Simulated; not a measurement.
# Lu2CCl2 (layers cut from the bulk crystal): band edges against the vacuum level, part 2 of 2

Wanted: ionisation potential and electron affinity of Lu2CCl2 (layers cut from the bulk crystal) from density functionals and G0W0.

Density functionals and G0W0, plane waves, PAW, Coulomb interaction cut off across the vacuum. Known limits of the many-body steps: not at the basis limit; coarse mesh for a sheet; no spin-orbit coupling.

So far. Step 4 (PBE0, 6×6×1 mesh): The gap stands +1.58 eV against PBEsol. Step 5 (G0W0@PBEsol, 108 bands, 6×6×1 mesh): The gap on the mesh goes from 0.75 eV to 1.53 eV, a correction of +0.78 eV. The program marks an edge row as in doubt. Between the two edge states, bare exchange in place of the xc potential would open the gap by 6.69 eV, and correlation takes back 5.91 eV.

In doubt: one-shot GW on d or f shells is unsure (steps 5, 6, 7, 8), so the values of those runs are not to be relied on.

### Step 6. G0W0@PBEsol, 244 bands, 6×6×1 mesh

Level of this step: G0W0 on PBEsol, plane waves, PAW.

Bands and screening cutoff are moved together, since each hides the error of the other.

The input, input.yaml:

```yaml
crystal:
  lattice:
    - [3.5308224587, 0.0, 0.0]
    - [-1.7654112294, 3.0577819455, 0.0]
    - [0.0, 0.0, 35.2]
  atoms:
    - { symbol: Cl, position: [0.2762067727, 0.7237932273, 0.4147911811] }
    - { symbol: Lu, position: [0.9428734393, 0.0571265607, 0.4635571155] }
    - { symbol: C, position: [0.609540106, 0.390459894, 0.5] }
    - { symbol: Lu, position: [0.2762067727, 0.7237932273, 0.5364428845] }
    - { symbol: Cl, position: [0.9428734393, 0.0571265607, 0.5852088189] }
  periodic: [true, true, false]
kpoints:
  mp_grid: { grid: [6, 6, 1] }
hamiltonian:
  xc: pbesol
scf:
  occupations: { method: fixed }
gw:
  n_empty_bands: 210
  ecut_chi: 39.0
  qp_bands: [v2, c2]
  qp_kpoints: band_edges
  screening: { model: contour_deformation }
```

Launch:

```sh
$ dft run input.yaml --threads 4 --pin off --max-ram 17510MiB --backend cpu --events-out ev --progress --plain --runs-dir out
```

Numbers of over 12 decimals in the logs are rounded to 6 here.

What it wrote:

```text
[...]
Crystal: 5 atoms, lattice volume = 380.036 Å³
Basis set: ecut = 420 eV, 7383 PW (Γ)
Bands: 41, of which v1, the nominal top of the filled ones, is band 34 counted from 1 (33 counted from 0)
Symmetry: 12 space group operations
[...]
k-points: 7 of 36
[...]
5    36     -1.5800    -9.6359    -4.5340   -14.8918  0.6816    -0.7439    -0.8580  root ?
     6    33     -7.1246   -18.8728     3.0061   -15.7728  0.6320    -7.2194    -7.2185  root
     6    34     -6.1316   -18.6061     2.6143   -15.9201  0.6631    -6.2038    -6.2033  root
     6    35     -2.0393    -9.4559    -4.4739   -14.6389  0.6822    -1.2272    -1.3302  root ?
     6    36     -1.6064    -9.9733    -4.5492   -15.2503  0.6911    -0.7371    -0.8787  root ?
[key lines of the parts left out:]
SCF converged after 8 iterations
Free energy (F): -31599.126801 eV
Fermi energy:    -5.629053 eV
```

Wall time 76 s (4 threads of Arm Neoverse V2, shared host); peak memory 1.6 GiB.

This step gave:

- bands summed: 244
- plane waves in the screening matrix: 197
- G0W0 gap on the mesh: 1.481 eV
- k of the valence top: 0, 0, 0
- k of the conduction bottom: 0, -0.5, 0
- starting gap on the mesh: 0.7531 eV
- least direct G0W0 gap on the computed points: 1.538 eV

Against the run with 6×6×1 mesh, 74 empty bands, screening to 19.5 eV, the gap moves by −0.05 eV.

### Step 7. G0W0@PBEsol, 486 bands, 6×6×1 mesh

input.yaml: that of step 6 with these lines changed.

```diff
@@ -18,5 +18,6 @@
   occupations: { method: fixed }
+  convergence: { dr2_threshold: 1.0e-10 }
 gw:
-  n_empty_bands: 210
-  ecut_chi: 39.0
+  n_empty_bands: 452
+  ecut_chi: 65.0
   qp_bands: [v2, c2]
```

What it wrote:

```text
[...]
Crystal: 5 atoms, lattice volume = 380.036 Å³
Basis set: ecut = 420 eV, 7383 PW (Γ)
Bands: 41, of which v1, the nominal top of the filled ones, is band 34 counted from 1 (33 counted from 0)
Symmetry: 12 space group operations
[...]
k-points: 7 of 36
[...]
1    36     -1.9366    -9.2438    -4.5167   -14.3639  0.6853    -1.2695    -1.3332  root
[...]
6    33     -7.1247   -18.8729     2.8381   -15.7729  0.6257    -7.3956    -7.3866  root
     6    34     -6.1317   -18.6062     2.4225   -15.9202  0.6577    -6.4034    -6.3952  root
     6    35     -2.0393    -9.4559    -4.5849   -14.6389  0.6702    -1.4098    -1.4413  root
     6    36     -1.6065    -9.9733    -4.6771   -15.2503  0.6999    -0.9284    -1.0066  root
[key lines of the parts left out:]
SCF converged after 10 iterations
Free energy (F): -31599.126801 eV
Fermi energy:    -5.629074 eV
```

Run time: 4 min. Hardware: 4 threads; peak memory 3.2 GiB; 16 min of CPU time.

This step gave:

```
bands summed                                 : 486
plane waves in the screening matrix          : 461
G0W0 gap on the mesh                         : 1.541 eV
k of the valence top                         : 0, 0, 0
k of the conduction bottom                   : 0, -0.5, 0
starting gap on the mesh                     : 0.7531 eV
least direct G0W0 gap on the computed points : 1.617 eV
```

Against the run with 6×6×1 mesh, 210 empty bands, screening to 39 eV, the gap moves by +0.06 eV.

### Step 8. G0W0@PBEsol, 864 bands, 6×6×1 mesh

input.yaml: that of step 7 with these lines changed.

```diff
@@ -18,6 +18,5 @@
   occupations: { method: fixed }
-  convergence: { dr2_threshold: 1.0e-10 }
 gw:
-  n_empty_bands: 452
-  ecut_chi: 65.0
+  n_empty_bands: 830
+  ecut_chi: 97.5
   qp_bands: [v2, c2]
```

What it wrote:

```text
[...]
Crystal: 5 atoms, lattice volume = 380.036 Å³
Basis set: ecut = 420 eV, 7383 PW (Γ)
Bands: 41, of which v1, the nominal top of the filled ones, is band 34 counted from 1 (33 counted from 0)
Symmetry: 12 space group operations
[...]
k-points: 7 of 36
[...]
1    36     -1.9366    -9.2437    -4.5938   -14.3638  0.6816    -1.3705    -1.4104  root
[...]
6    33     -7.1246   -18.8728     2.7363   -15.7728  0.6226    -7.5076    -7.4884  root
     6    34     -6.1316   -18.6061     2.2976   -15.9201  0.6548    -6.5403    -6.5200  root
     6    35     -2.0393    -9.4559    -4.6616   -14.6389  0.6608    -1.5118    -1.5179  root
     6    36     -1.6064    -9.9733    -4.7666   -15.2503  0.7146    -1.0356    -1.0960  root
[key lines of the parts left out:]
SCF converged after 8 iterations
Free energy (F): -31599.126801 eV
Fermi energy:    -5.629053 eV
```

Run time: 13 min. Hardware: 4 threads; peak memory 7 GiB.

This step gave:

```yaml
bands_summed: 864
plane_waves_in_the_screening_matrix: 807
g0w0_gap_on_the_mesh: 1.583 eV
k_of_the_valence_top: 0, 0, 0
k_of_the_conduction_bottom: 0, -0.5, 0
starting_gap_on_the_mesh: 0.7531 eV
least_direct_g0w0_gap_on_the_computed_points: 1.673 eV
```

Against the run with 6×6×1 mesh, 452 empty bands, screening to 65 eV, the gap moves by +0.04 eV.

### Step 9. Edges on one scale

Energies in eV below the vacuum level of the top face. Times are wall times on 4 threads of Arm Neoverse V2, shared host, good to a factor of about two.

```tsv
level	mesh	ionisation potential	electron affinity	difference	time
PBEsol	6×6×1	5.63	4.88	0.75	5.6 s
HSE06	6×6×1	6.17	4.52	1.65	1.8 min
PBE0	6×6×1	6.53	4.19	2.34	94 s
G0W0@PBEsol, 108 bands	6×6×1	5.57	4.04	1.53	33 s
G0W0@PBEsol, 244 bands	6×6×1	5.75	4.27	1.48	76 s
G0W0@PBEsol, 486 bands	6×6×1	5.93	4.39	1.54	4 min
G0W0@PBEsol, 864 bands	6×6×1	6.04	4.46	1.58	13 min
```

### Step 10. Results

```yaml
pbesol: IP 5.63 eV, EA 4.88 eV
hse06: IP 6.17 eV, EA 4.52 eV
pbe0: IP 6.53 eV, EA 4.19 eV
g0w0_pbesol_864_bands_short_of_the_band_limit: IP 6.04 eV, EA 4.46 eV
estimated_g0w0_limit: IP 6.19 eV, EA 4.55 eV
known_limits: not at the basis limit; coarse mesh for a sheet; no spin-orbit coupling
```

What this shows: From 108 to 864 bands the ionisation potential grows by +0.47 eV while the gap changes by +0.05 eV. A line in one over the bands estimates limits of 6.19 eV and 4.55 eV; the pair below gives 6.11 eV for the first, so the estimate is still climbing and is likely low. Against PBEsol, G0W0 at that limit moves the valence edge by −0.56 eV and the conduction edge by +0.33 eV. Absolute G0W0 levels, the valence edge above all, usually converge more slowly with bands than the gap, and all values hold for this one mesh. The mesh in the plane is coarse for a sheet; gap and any exciton binding can still move on denser ones. The many-body steps are scalar-relativistic: spin-orbit coupling is not in them. The program marks a band-edge row as in doubt, so the gap is less sure than its digits.

[Paths, hosts, dates, memory and timing lines, banners, echoed tables and standing remarks are left out of the program output.]

[Logs are printed without paths, hosts, clocks, repeated set-up lines and the standing remarks that a program may print on its own settings, such as how far it seeks lower states.]

[Runs of the session that timed out or met a known fault of the program may be left out.]

[Cells called generated may have been cut or substituted from an entry of the Crystallography Open Database or the Materials Project.]

[Hosts, paths, dates, database ids (printed as entryN), source tags and the programs' standing remarks are cut or masked in the printed files.]
